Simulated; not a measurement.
# H_i (6-fold void) (+1) in a 80-atom cell of BaLiF3 (Pm-3m), part 2 of 2

How does the lattice of BaLiF3 (Pm-3m) respond to H_i (6-fold void) at charge +1, and which states lie at the filling edge? The model is a cell of 80 host atoms with 1 H put in.

Plane-wave PAW DFT, PBEsol; relaxation and single points of a defect supercell at fixed charge in a uniform background.

So far. Step 2 (Geometry, PBEsol): Among the atoms that came to bonding distance: F55–H81 1.14 Å (from 1.98); F58–H81 1.14 Å (from 1.98).

### 3. Single point

Level of this step: plane-wave PAW DFT, PBEsol; single point of a charged defect supercell on the structure relaxed with PBEsol.

Defect states can disperse in a cell of this size, so the energy is taken again at a 2×2×2 shifted mesh, on the relaxed structure. This run also reports how far each state near the gap is spread.

The sampling is now a 2×2×2 shifted mesh.

Contents of qp1.point/input.yaml:

```yaml
crystal:
  checkpoint: "../qp1.relax.run"
  host: checkpoint
total_charge: 1
basis:
  ecutwfc: 420
  xc_grid: 2
hamiltonian:
  xc: pbesol
kpoints:
  mp_grid: { grid: [2, 2, 2], shift: [0.5, 0.5, 0.5] }
scf:
  occupations: { method: fermi_dirac, width: 0.01 }
  max_iter: 60
output:
  forces: true
  eigenvalues: true
  charged_corrections:
    epsilon: 2.69
    static_epsilon: 15.66
    defect_position: [0.625, 0.375, 0.625]
  eigenstates: { localisation: true }
  populations: true
  band_densities: [{ bands: [v1, v1] }, { bands: [c1, c1] }]
  write_density: true
  write_potential: true
  volumetric_format: npy
  elf: true
checkpoint:
  read: "../qp1.relax.run"
  write: "../qp1.point.run"
  compress: false
  write_wavefunctions: false
  write_every: 100000
```

Run with:

```sh
$ dft run input.yaml --threads 4 --pin off --max-ram 6594MiB --backend cpu --events-out ev --progress --plain --runs-dir out
```

Numbers of over 12 decimals in the logs are rounded to 6 here.

Log:

```text
[...]
crystal.checkpoint: the structure is that of <dir>, a `relax` run, at its step 11: its result, under pbesol at a charge of 1 e; 81 atoms read, 0 with a starting moment; crystal.structure_sha256 for this input is
[...]
Crystal: 81 atoms, lattice volume = 992.541 Å³
Basis set: ecut = 420 eV, 19579 PW (Γ), exchange–correlation on 150×150×150 points (8 copies of the dense FFT grid, shifted against one another)
Bands: 353, of which v1, the nominal top of the filled ones, is band 272 counted from 1 (271 counted from 0)
Symmetry: 1 space group operations
[...]
k-points: 4 of 8 (time reversal used)
[...]
Stability of the state it starts from, as read at its close in the unpolarized treatment: not read negative (Ritz values of 1 − χ₀K, real part plus size of imaginary part, from 1.1 to 1.2, by its mixing steps under no symmetry)
[...]
iter 1 solved again at ethr=1.31e-6 eV; its pass at ethr=3.10e-3 eV (dr2=7.11e-3 eV) is discarded
[...]
SCF iter   6: F=-135641.971743 eV  HF=-135641.971743 eV  |F-HF|=3.35e-9  |Δ(HF+E_count)|=   5.95e-7  Δρ=2.83e-6  dr2=8.20e-8  ethr=1.84e-11  ⟨swp⟩=11.5  Hψ=12271  notcnv=0
SCF 1 converged in 6 iterations: F = -135641.971743 eV  dr2 = 8.20e-8
[...]
SCF converged after 6 iterations
Free energy (F): -135641.971743 eV
[...]
Internal energy: -135641.971743 eV  (E = F + TS)
E sigma→0 (E₀):  -135641.971743 eV
Fermi energy:    8.483123 eV
[...]
--- Forces (eV/Å), atoms counted from 1 ---
  atom   1  Ba     0.00258424    -0.00705080     0.00275855
  atom   2  Ba    -0.00250286    -0.00238781    -0.00308796
  [... 11 atoms left out ...]
  atom  14  Li     0.00257278    -0.00005415    -0.00066756
  [... 29 atoms left out ...]
  atom  44  Li    -0.00214641    -0.00016148     0.00068794
  [... 7 atoms left out ...]
  atom  52  Ba    -0.01146191    -0.02034362    -0.01122067
  [... 2 atoms left out ...]
  atom  55  F      0.01917818     0.00057839    -0.02957066
  [... 2 atoms left out ...]
  atom  58  F     -0.03212932     0.00036291     0.01842250
  [... 12 atoms left out ...]
  atom  71  Ba    -0.01236328     0.02110682    -0.01168826
  [... 1 atom left out ...]
  atom  73  Li     0.00219930     0.00006562     0.00193377
  [... 2 atoms left out ...]
  atom  76  F      0.00647747    -0.00004029     0.00111539
  atom  77  F      0.00537203     0.00002314     0.00614629
  [... 3 atoms left out ...]
  atom  81  H      0.00448806    -0.00146408     0.00895744
  max |Σ_I F_I| component: 2.63e-5 eV/Å
--- Charged-cell corrections in eV (Makov–Payne, q = +1.000 e, ε = 2.690 of the electrons, 15.660 with the ions) ---
[...]
E_corr1          = +0.774985  (monopole, q²α_M/2εL)
  F Makov-Payne    = n/a  (the rows are of the electrons' constant alone; dft place-levels tells what screens the charge)
[...]
--- Band table (eV) ---
[...]
[... further k-points left out ...]
--- Löwdin populations: 81 sites ---
  site symbol       q [e]
     0     Ba      8.1542
     1     Ba      8.1511
  [... 11 atoms left out ...]
    13     Li      2.2994
  [... 29 atoms left out ...]
    43     Li      2.2992
  [... 7 atoms left out ...]
    51     Ba      8.1477
  [... 2 atoms left out ...]
    54      F      7.5494
  [... 2 atoms left out ...]
    57      F      7.5504
  [... 12 atoms left out ...]
    70     Ba      8.1478
  [... 1 atom left out ...]
    72     Li      2.3041
  [... 2 atoms left out ...]
    75      F      7.7460
    76      F      7.7460
  [... 3 atoms left out ...]
    80      H      0.6249
  spilling = 0.008721 (of n_electrons = 544.000000)
--- Band densities, each state counted as filled ---
  window                                       electrons  max residual (eV)  cut levels
  bands: [v1, v1]                               2.000000             1.4e-9           0
  bands: [c1, c1]                               2.000000             1.3e-4           0
```

Wall time 63 s (4 threads of Intel Xeon Platinum 8488C (Sapphire Rapids), shared host); peak memory 4.9 GiB.

Under PBEsol at a 2×2×2 shifted mesh the largest force component on this structure is 0.03 eV/Å.

From eigenstates.tsv, first k-point; energies on the run's zero. The participation number counts the atoms that a state is spread over, of 81; bands count from 0.

```csv
spin,band,energy (eV),occupation,participation,largest share on,share
both,266,4.952,2.00,34.1,F29,0.06
both,267,4.975,2.00,27.2,F76,0.08
both,268,4.985,2.00,38.6,F6,0.05
both,269,4.995,2.00,38.1,F29,0.05
both,270,5.062,2.00,41.9,F75,0.04
both,271,5.071,2.00,43.4,F30,0.04
both,272,11.888,0.00,44.6,Ba1,0.04
both,273,11.938,0.00,44.3,Ba61,0.04
both,274,13.021,0.00,41.6,Ba1,0.05
both,275,13.125,0.00,40.1,Ba21,0.05
both,276,13.168,0.00,45.4,Ba22,0.05
```

Under PBEsol at the first k-point of a 2×2×2 shifted mesh, the highest filled state is spread over 43 of 81 atoms, and the lowest empty one, 6.82 eV above it, is spread over 45 of 81 atoms.

Löwdin populations of the atoms near the centre, and their excess over far atoms of the same element, which can also hold differences between inequivalent host sites (the log counts sites from 0):

| atom | distance from the centre (Å) | electrons | excess |
| --- | --- | --- | --- |
| H81 | 1.32 | 0.625 | - |
| F58 | 1.74 | 7.550 | -0.194 |
| F55 | 1.76 | 7.549 | -0.195 |
| F77 | 1.99 | 7.746 | 0.001 |
| F76 | 2.00 | 7.746 | 0.001 |
| Ba52 | 2.17 | 8.148 | -0.003 |
| Ba71 | 2.17 | 8.148 | -0.003 |
| Li73 | 2.80 | 2.304 | -0.001 |

Smooth density of the highest filled band in the bc plane at fractional x = 0.625, through the centre, with atoms of Li and H within 0.45 Å of it.

Ten steps, logarithmic in the rise over the least value, from '0' (-0.06 × 1e-3 Å⁻³) to '9' (1.11 × 1e-3 Å⁻³), each cell a mean:
```
4666578765554554555579865665566
5455468765544455544468986544466
4444445655443444544446776444444
6654434445444456664444455443445
6765433455446656776566555544445
4776444344457875576578745544554
4565444434458997666579975444565
5454444443346898766568986544455
5544444444334565555545655544444
5555544444434456776466678764444
5654555344444457998556689985444
4664566604444445898657668996454
4554577653444454677657755776565
5444466654434444455557775554455
5544445554434445544445555444445
7765444455444457775434444444456
8986565456545656887544455545556
6897577616657865687545544545663
6776589764557997556556654445777
6666478865445788655446664444577
5555456655444566555444544444455
7764565555443445665455567654456
8886566556644446786565578875446
6886577656654544677577647875552
```
Columns run along b (11.2 Å), rows up along c (11.2 Å). Atoms in or near the plane, at fractional coordinates: Li at (0.13, 0.13), Li at (0.09, 0.62), Li at (0.63, 0.12), Li at (0.63, 0.62), H at (0.26, 0.63).

Smooth density of the lowest empty band in the bc plane at fractional x = 0.625, through the centre, with atoms of Li and H within 0.45 Å of it.

Values in units of 1e-3 Å⁻³, 13 rows by 16 columns, each cell a mean:
```
3.1 2.8 1.5 0.5 1.4 3.1 3.2 1.4 3.1 3.4 1.6 0.5 1.5 3.0 3.0 1.4
2.6 4.2 4.2 3.0 1.9 4.7 5.9 3.7 2.7 5.2 5.6 3.5 2.7 5.3 5.5 3.3
0.4 0.8 1.9 2.4 1.5 1.6 2.5 1.8 0.5 1.1 2.8 3.4 1.4 2.4 2.8 1.6
0.1 0.0 0.1 0.3 2.7 5.8 2.7 0.4 0.1 0.0 0.2 0.5 3.3 6.1 2.4 0.4
0.2 0.0 0.0 0.3 2.9 6.4 6.3 2.1 0.2 0.0 0.0 0.1 2.2 7.5 7.5 2.4
0.7 0.0 0.0 0.0 0.5 2.7 6.5 4.7 0.8 0.0 0.0 0.0 0.4 3.4 8.2 5.0
1.5 0.9 0.3 0.1 0.5 0.8 2.2 3.0 1.4 0.9 0.4 0.1 0.7 1.2 2.4 2.7
3.6 4.6 3.2 1.3 1.6 3.2 3.6 1.8 2.1 4.6 3.9 1.7 2.1 4.4 4.8 2.2
1.4 3.1 4.8 4.7 2.5 4.1 4.1 2.7 1.2 3.1 5.6 5.3 2.3 4.7 5.1 2.9
0.3 0.3 1.0 1.6 1.9 2.4 1.4 0.9 0.3 0.2 1.1 1.8 2.3 2.8 1.8 1.0
0.0 0.0 0.0 0.2 3.4 9.0 5.4 0.9 0.0 0.0 0.0 0.2 3.2 8.9 5.7 0.9
0.3 0.0 0.0 0.1 1.3 6.4 9.6 4.0 0.4 0.0 0.0 0.1 1.3 6.6 9.8 4.0
0.7 0.2 0.1 0.0 0.3 1.4 5.7 5.0 0.9 0.2 0.1 0.1 0.3 1.5 5.8 4.6
```
Columns run along b (11.2 Å), rows up along c (11.2 Å). Atoms in or near the plane, at fractional coordinates: Li at (0.13, 0.13), Li at (0.09, 0.62), Li at (0.63, 0.12), Li at (0.63, 0.62), H at (0.26, 0.63).

Valence density in the bc plane at fractional x = 0.625, through the centre, with atoms of Li and H within 0.45 Å of it. It is the smooth field of the valence electrons, not physical close to the nuclei.

Ten steps, logarithmic in the rise over the least value, from '_' (0.0 e/Å³) to '@' (6.8 e/Å³), each cell a mean:
```
--::........::....__....::------::....................::--====
--::..____..::::....____..::----::..______..::....____..::----
::::..______..::::..______..::::::..______..::::....____..::::
::....______..::::::::..____........______..::----::..______..
::::..______..::::----::..____........____..::--==--::..____..
..::............::::::::....................::::------::......
..........::----::..........::..............::::::::::........
..==**==..::--==--::______........::++++::............__......
..++@@@@**..--++++--..________....::%%@@%%::......__________..
..::**%%##::::==++==::..______......==%%%%==........________..
......----....::--==--::..__..........::--::....::............
................::::::::..::::....................::::::::--::
::..........::............::--::::....................::------
--::..____....::..______..::::--::..______........____..::----
::::..______..::::..______..::::::..______....::....____..::::
::....______..::----..______..::::....____..::----::..______..
..::....____..--====--::..____..::::..____..::------::..____..
..............::--==--::::....................::------::......
..............::::::::::::::....................::::::::......
....==**==........................::++++::....................
....++@@@@++......__________......::%%@@%%::......__________..
....::**%%##::......__________......==%%%%==........________..
........::::..........................::--::............::....
::::..................::::--::::::..................::::----::
```
Columns run along b (11.2 Å), rows up along c (11.2 Å). Atoms in or near the plane, at fractional coordinates: Li at (0.13, 0.13), Li at (0.09, 0.62), Li at (0.63, 0.12), Li at (0.63, 0.62), H at (0.26, 0.63).

### 4. One more run at this charge

The first relaxation is repeated from another random start, with a change in its input.

Contents of qp1.try1/input.yaml:

```yaml
crystal:
  lattice:
    - [0.0, 3.95861044, 3.95861044]
    - [3.95861044, 0.0, 3.95861044]
    - [3.95861044, 3.95861044, 0.0]
  atoms:
    - { symbol: Ba, position: [0.0, 0.0, 0.0] }
    - { symbol: Ba, position: [0.5, 0.5, 0.5] }
    - { symbol: Li, position: [0.25, 0.25, 0.25] }
    - { symbol: Li, position: [0.75, 0.75, 0.75] }
    - { symbol: F, position: [0.0, 0.5, 0.5] }
    - { symbol: F, position: [0.5, 0.0, 0.0] }
    - { symbol: F, position: [0.0, 0.0, 0.5] }
    - { symbol: F, position: [0.5, 0.5, 0.0] }
    - { symbol: F, position: [0.0, 0.5, 0.0] }
    - { symbol: F, position: [0.5, 0.0, 0.5] }
  supercell: [2, 2, 2]
  defects: [{ interstitial: { symbol: H, position: [0.625, 0.375, 0.625] } }]
total_charge: 1
basis:
  ecutwfc: 420
  xc_grid: 2
hamiltonian:
  xc: pbesol
kpoints:
  mp_grid: { grid: [1, 1, 1] }
scf:
  occupations: { method: fixed }
  max_iter: 60
output:
  forces: true
  charged_corrections:
    epsilon: 2.69
    static_epsilon: 15.66
    defect_position: [0.625, 0.375, 0.625]
relax:
  f_tol: 0.05
  max_steps: 40
  random_displacement: { amplitude: 0.05, seed: 626 }
```

Log:

```text
[...]
Crystal: 81 atoms, lattice volume = 992.541 Å³
Basis set: ecut = 420 eV, 19579 PW (Γ), exchange–correlation on 150×150×150 points (8 copies of the dense FFT grid, shifted against one another)
Bands: 353, of which v1, the nominal top of the filled ones, is band 272 counted from 1 (271 counted from 0)
Symmetry: 1 space group operations
k-points: 1
[...]
SCF iter   1: F=—  HF=-135638.336261 eV  |F-HF|=—  |Δ(HF+E_count)|=         —  Δρ=1.90e-2  dr2=7.05e0  ethr=1.77e-3  ⟨swp⟩=5.0  Hψ=1118  notcnv=0  defer=79
[...]
SCF iter   8: F=-135635.724490 eV  HF=-135635.724496 eV  |F-HF|=6.32e-6  |Δ(HF+E_count)|=   7.20e-6  Δρ=3.63e-5  dr2=8.62e-6  ethr=4.32e-9  ⟨swp⟩=4.0  Hψ=917  notcnv=0
SCF 1 converged in 8 iterations: F = -135635.724490 eV  dr2 = 8.62e-6
[...]
relax step   1: F+E_penalty+E_count = -135635.72449015 eV  Δ(F+E_penalty+E_count) = +0.000e0 eV  max|allowed force component| = 3.351e0 eV/Å  Δτ_max = 0.0000 Å  (8 SCF iters, dr2 threshold 6.25e-5 eV, accepted)
[...]
relax step   2: F+E_penalty+E_count = -135637.41739455 eV  Δ(F+E_penalty+E_count) = -1.693e0 eV  max|allowed force component| = 1.450e0 eV/Å  Δτ_max = 0.1953 Å  (7 SCF iters, dr2 threshold 1.00e-4 eV, accepted)
[...]
relax step   5: F+E_penalty+E_count = -135639.76070504 eV  Δ(F+E_penalty+E_count) = -6.403e-1 eV  max|allowed force component| = 1.065e0 eV/Å  Δτ_max = 0.1949 Å  (6 SCF iters, dr2 threshold 1.00e-4 eV, accepted)
[...]
atom  55  F      0.00345646     0.00010785    -0.00021720
  [... 2 atoms left out ...]
  atom  58  F      0.00315527    -0.00024467     0.01249353
  [... 12 atoms left out ...]
  atom  71  Ba    -0.00345292    -0.00543668     0.00399144
  [... 1 atom left out ...]
  atom  73  Li     0.00064096    -0.00010417     0.00130038
  [... 2 atoms left out ...]
  atom  76  F     -0.01759583    -0.00028686    -0.00715160
  atom  77  F      0.00221791     0.00006705    -0.00142431
  [... 3 atoms left out ...]
  atom  81  H      0.00763878    -0.00039540    -0.01238587
  max |Σ_I F_I| component: 1.55e-5 eV/Å
--- Charged-cell corrections in eV (Makov–Payne, q = +1.000 e, ε = 15.660) ---
[...]
E_corr1          = +0.133123  (monopole, q²α_M/2εL)
[...]
--- Band table (eV) ---
[...]
--- Relaxed structure (15 steps of the walk, 15 accepted, 0 SCFs on fresh bases) ---
  F+E_penalty+E_count = -135641.21654258 eV   max|allowed force component| = 1.760e-2 eV/Å
  atoms:
    - { symbol: Ba, position: [0.001919, -0.003287, 0.004222] }
    - { symbol: Ba, position: [0.254570, 0.247500, 0.250129] }
    [... 41 atoms left out ...]
    - { symbol: Li, position: [0.905660, 0.374317, 0.344908] }
    [... 7 atoms left out ...]
    - { symbol: Ba, position: [0.747034, 0.237904, 0.776887] }
    - { symbol: Li, position: [0.615895, 0.123240, 0.634679] }
    [... 1 atom left out ...]
    - { symbol: F, position: [0.496704, 0.249116, 0.753856] }
    [... 2 atoms left out ...]
    - { symbol: F, position: [0.742498, 0.274667, 0.508106] }
    [... 12 atoms left out ...]
    - { symbol: Ba, position: [0.473690, 0.511269, 0.503506] }
    [... 1 atom left out ...]
    - { symbol: Li, position: [0.616119, 0.625851, 0.634455] }
    [... 2 atoms left out ...]
    - { symbol: F, position: [0.744107, 0.478368, 0.506503] }
    - { symbol: F, position: [0.498201, 0.498514, 0.752363] }
    [... 3 atoms left out ...]
    - { symbol: H, position: [0.742320, 0.376725, 0.508286] }
[key lines of the parts left out:]
SCF converged after 4 iterations
Free energy (F): -135641.216543 eV
Fermi energy:    5.105405 eV
```

Wall time 66 s (4 threads); peak memory 1.4 GiB; 4 min of CPU time.

What was changed: loose forces. The energy moves by 0.2 meV alone, so this change doesn't matter here.

From the caveats of place-levels on the PBEsol run of this state at a 2×2×2 shifted mesh, each cut to its opening words:

- charge +1: how wide its charge is, is not read beside other atoms or cores, and a band state would take no correction
- charge +1: its displacements don't fall off away from the defect: farther atoms stand 0.018 Å off the host's places

### 5. Results

| Quantity | Value |
| --- | --- |
| charge | +1 |
| total moment | none, the run has no spin polarisation |
| energy gained in the first finished relaxation of this state as set up | 5.27 eV, from the start as set up |
| largest displacement from the places given at the start | 1.31 Å |
| neighbours of H81 | F 1.14, F 1.14, Li 1.83, F 2.46, F 2.46, Ba 2.62, Ba 2.62 Å |
| correction by place-levels, image charge and alignment (PBEsol) | 0.16 eV |
| highest filled state at the first k-point | spread over 43 of 81 atoms |
| lowest empty state at the first k-point | 6.82 eV above it, spread over 45 of 81 atoms |

What this shows: At charge +1 the cell relaxes by 5.27 eV from its start (a figure that depends in part on that start) in its first finished relaxation; after the last one (PBEsol) atoms stand up to 1.31 Å from the places given at the start; at the first k-point the highest filled state is spread over 43 of 81 atoms and the lowest empty one lies 6.82 eV above it. place-levels (PBEsol) holds charge +1 at 0 μB, and puts (+1/0) at 5.72 eV (no change of the lowest state) above the valence top, with a gap of 6.62 eV. The energy fell by 5.271 eV from the randomly displaced start; against the sites as typed, H81 ends farthest off, by 1.31 Å, once the mean shift is taken out. H81 ends 1.32 Å from where it was put, so the defect's name tells the start alone. Keep in mind: PBEsol makes the gap too small and tends to spread out bound carriers; spin–orbit coupling, which can matter with heavy atoms, is left out.

[Logs are printed without paths, hosts, clocks, repeated set-up lines and the standing remarks that a program may print on its own settings, such as how far it seeks lower states.]

[Hosts, paths, dates, database ids (printed as entryN), source tags and the programs' standing remarks are cut or masked in the printed files.]

[A defect's name tells the site on which it was built; relaxed atoms can leave that site.]

[For some hosts the program warned that the k-mesh of the response run may be too coarse for force constants and the static dielectric constant; such warnings are not shown here.]
